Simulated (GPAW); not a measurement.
# Quasiparticle gap of GaS (P6_3/mmc) in GPAW, part 2 of 2

How does a plane-wave GW calculation on GaS (P6_3/mmc) run from the first input to the gap?

GPAW 26.7.0; LDA and many-body steps on it, plane waves. Known limits of the many-body steps: not at the basis limit; no spin-orbit coupling.

So far. Step 3 (Bands along the symmetry lines): The gap is 1.420 eV, −0.001 eV from the run before at this level. Step 4 (Empty states on the mesh, 6×6×2 mesh, 401 bands): On this mesh the gap is 1.421 eV.

**5. Screening and self-energy, 6×6×2 mesh, 391 bands, screening to 100 eV**

Now the one-shot GW correction: screening in the RPA, then the self-energy of the levels asked for.

This step: G0W0 on LDA, plane waves, PAW.

Input file run.py:

```python
import json
import numpy as np
from gpaw.mpi import world
from gpaw.response.g0w0 import G0W0

gw = G0W0('full.gpw',
    filename='gw',
    kpts=[0, 12],
    bands=(16, 20),
    ecut=100,
    nbands=391,
    integrate_gamma='WS',
    ppa=True)
gw.calculate()
res = {mode: {k: v for k, v in r.items() if k != 'sigma_eskwn'}
       for mode, r in gw.all_results.items()}

if world.rank == 0:
    with open('result.json', 'w') as f:
        json.dump(res, f, default=lambda x: x.tolist())
```

On the command line:

```console
$ mpirun -n 8 gpaw python run.py
```

Numbers of over 12 decimals in the logs are rounded to 6 here.

What it wrote:

```text
Using integrator: PointIntegrator
FrequencyGridDescriptor(from 0.000+0.000j to 0.000+27.211j eV, 2 points)
Nonperiodic BCs:  [False False False]
Using integrator: PointIntegrator
FrequencyGridDescriptor(from 0.000+0.000j to 0.000+27.211j eV, 2 points)
Nonperiodic BCs:  [False False False]
  ___  _ _ _
 |   || | | |
 | | || | | |
 |__ ||_____|
 |___|

BZ k-points: Symmetries present (total): 12

  [... matrices ...]
72 k-points: 6 x 6 x 2 Monkhorst-Pack grid + [1/12,1/12,1/4]
14 k-points in the irreducible part of the Brillouin zone
       k-points in crystal coordinates                weights
   0:     0.00000000    0.00000000    0.00000000          1/72
   1:     0.00000000    0.00000000    0.50000000          1/72
   2:     0.16666667    0.00000000    0.00000000          6/72
   3:     0.16666667    0.00000000    0.50000000          6/72
   4:     0.33333333   -0.16666667    0.00000000          6/72
   5:     0.33333333   -0.16666667    0.50000000          6/72
   6:     0.33333333    0.00000000    0.00000000          6/72
   7:     0.33333333    0.00000000    0.50000000          6/72
   8:     0.33333333    0.33333333    0.00000000          2/72
   9:     0.33333333    0.33333333    0.50000000          2/72
          ...
  13:     0.50000000    0.50000000    0.50000000          3/72

Distributing spins, k-points and bands (1 x 2 x 4) over 8 processes
Number of blocks: 1

Quasi particle states:
k-points (IBZ indices): [0, 12]
Band range: (16, 20)
  [... matrices ...]
Computational parameters:
Plane wave cut-off: 100 eV
Number of bands: 391
Coulomb cutoff: None
Broadening: 0.1 eV

fxc modes: GW
Kernel: RPA
Using Godby-Needs plasmon-pole approximation:
  Fitting energy: i*E0, E0 = 1.000 Hartree
Summing all q:

Calculating screened Coulomb potential
No Coulomb truncation
FrequencyGridDescriptor(from 0.000+0.000j to 0.000+27.211j eV, 2 points)
Removing empty qpoint cache files...

Calculating chi0 body with:
    Ground state adapter containing:
    Number of spins: 1
    Number of kpoints: 72
    Number of irreducible kpoints: 14
    Number of completely occupied states: 18
    Number of partially occupied states: 18
    Occupied states memory: 7.119140625 M / cpu

    Linear response parametrization:
    q_c: [1.3877787807814457e-17, 1.3877787807814457e-17, 0.0]
    Number of frequency points: 2
    Planewave cutoff: 100.0
    Number of bands: 391
    Number of planewaves: 367
    Broadening (eta): 1e-06
    comm.size: 8
    kncomm.size: 8
    blockcomm.size: 1

    Memory estimate of potentially large arrays:
        chi0_wGG: 4.110382 M / cpu
Integrating chi0 body.

Symmetries of q_c:
    Direct symmetries (Uq -> q): 12
    Indirect symmetries (TUq -> q): 0
In total 12 allowed symmetries.

  [... matrices ...]
14 groups of equivalent kpoints. 80.555556% reduction.

Integral kind: response function
Integrating chi0 head and wings.

Symmetries of q_c:
    Direct symmetries (Uq -> q): 12
    Indirect symmetries (TUq -> q): 0
In total 12 allowed symmetries.

  [... matrices ...]
14 groups of equivalent kpoints. 80.555556% reduction.

Integral kind: response function wings

Calculating chi0 body with:
    Ground state adapter containing:
    Number of spins: 1
    Number of kpoints: 72
    Number of irreducible kpoints: 14
    Number of completely occupied states: 18
    Number of partially occupied states: 18
[... the further q-points ...]

Results:
f:      Occupation numbers
eps:     KS-eigenvalues [eV]
vxc:     KS vxc [eV]
exx:     Exact exchange [eV]
sigma:   Self-energies [eV]
dsigma:  Self-energy derivatives
Z:       Renormalization factors
qp:      QP-energies [eV]

k-point 0 (0): (0.000, 0.000, 0.000)                GW
band       f     eps     vxc     exx   sigma  dsigma       Z      qp
                                                                   GW
  16   1.000   2.797 -16.338 -18.643   1.777  -0.292   0.774   2.389
  17   1.000   4.257 -15.489 -17.192   1.234  -0.284   0.779   3.891
  18   0.000   5.683 -15.242 -10.626  -3.292  -0.252   0.799   6.741
  19   0.000   6.430 -15.482 -10.652  -3.510  -0.262   0.792   7.475

k-point 1 (12): (0.500, 0.500, 0.000)                GW
band       f     eps     vxc     exx   sigma  dsigma       Z      qp
                                                                   GW
  16   1.000   1.999 -13.078 -15.295   1.662  -0.275   0.784   1.564
  17   1.000   2.584 -13.853 -15.867   1.497  -0.278   0.783   2.179
  18   0.000   5.678 -11.862  -7.784  -3.411  -0.245   0.803   6.214
  19   0.000   5.737 -13.713  -9.200  -3.276  -0.246   0.802   6.729
```

Run time: 9.8 min. Hardware: 8 MPI ranks of Arm Neoverse V1, shared host; peak memory 4.9 GiB.

This step gave:

```yaml
g0w0_gap_on_the_points_computed: 2.323 eV
least_direct_g0w0_gap_on_the_computed_points: 2.849 eV
z_at_the_valence_top: 0.7787
z_at_the_conduction_bottom: 0.8034
starting_gap_on_the_mesh: 1.421 eV
k_of_the_valence_top: 0, 0, 0
k_of_the_conduction_bottom: 0.5, 0.5, 0
```

The gap on the mesh goes from 1.42 eV to 2.32 eV, a correction of +0.90 eV.

Limits: finite bands, cutoff and mesh; no spin-orbit coupling. v1 is the top filled band, c1 the lowest empty one. Levels before and after the correction, in eV, zero at the valence-band top of each column:

```
           conduction bottom  valence top
Kohn-Sham               1.42         0.00
     G0W0               2.32         0.00
```

```
                    level  energy (eV)
Kohn-Sham            Γ v2       -1.460
Kohn-Sham            Γ v1        0.000
Kohn-Sham            Γ c1        1.426
Kohn-Sham            Γ c2        2.173
Kohn-Sham  (0.5 0.5 0) v2       -2.258
Kohn-Sham  (0.5 0.5 0) v1       -1.673
Kohn-Sham  (0.5 0.5 0) c1        1.421
Kohn-Sham  (0.5 0.5 0) c2        1.480
     G0W0            Γ v2       -1.502
     G0W0            Γ v1        0.000
     G0W0            Γ c1        2.849
     G0W0            Γ c2        3.584
     G0W0  (0.5 0.5 0) v2       -2.328
     G0W0  (0.5 0.5 0) v1       -1.712
     G0W0  (0.5 0.5 0) c1        2.323
     G0W0  (0.5 0.5 0) c2        2.838
```

**6. Where the time went**

Times are wall times on 8 MPI ranks of Arm Neoverse V1, shared host, good to a factor of about two.

```
                          step     time  share  memory (GiB)
                  ground state     13 s    2 %           1.5
bands along the symmetry lines     25 s    3 %           1.8
      empty states on the mesh  2.7 min   21 %            10
     screening and self-energy  9.8 min   75 %           4.9
```

**7. Outcome**

- LDA gap: 1.42 eV, indirect (only 6 meV under the direct gap)
- G0W0 gap on the mesh: 2.32 eV
- GW settings: 6×6×2 mesh, 391 bands, screening to 100 eV, Godby-Needs plasmon pole
- known limits: not at the basis limit; no spin-orbit coupling

What this shows: G0W0 moves the gap on the mesh from 1.42 eV to 2.32 eV (+0.90 eV), with Z of 0.78 and 0.80 at the edges. Only 2 of the mesh's irreducible points were corrected, so a valley elsewhere could overtake. The dearest step here is «screening and self-energy». Against experiment, by G0W0@LDA: the direct gap of 2.85 eV lies −0.20 eV from the measured 3.05 eV (direct, 77 K, quoted 2022); the gap of 2.32 eV lies −0.26 eV from the measured 2.58 eV (transport, 300 K, 2024); the gap of 2.32 eV lies −0.20 eV from the measured 2.52 eV (optical, 2022). An exciton line or allowed optical edge lies below the quasiparticle gap by the binding energy; a forbidden edge can push the onset above it. The calculation has static nuclei and no excitons; a measured gap holds zero-point and thermal motion, which mostly lowers it. Bands and cutoff are finite, so the gap is not at the basis limit. The miss can reach some tenths of an eV and take either sign; the mesh is an error of its own. These stock PAW sets were not made for GW; the filled d or f shell of Ga lies in the frozen core, which bears on start and correction. In the G0W0 run levels were corrected at 2 k points alone, so a gap called «on the mesh» is the least over those, and an edge elsewhere would be missed. The many-body steps are scalar-relativistic: spin-orbit coupling is not in them.

[Paths, hosts, dates, memory and timing lines, banners, echoed tables and standing remarks are left out of the program output.]

[Logs are printed without paths, hosts, clocks, repeated set-up lines and the standing remarks that a program may print on its own settings, such as how far it seeks lower states.]

[Runs of the session that timed out or met a known fault of the program may be left out.]

[Hosts, paths, dates, database ids (printed as entryN), source tags and the programs' standing remarks are cut or masked in the printed files.]
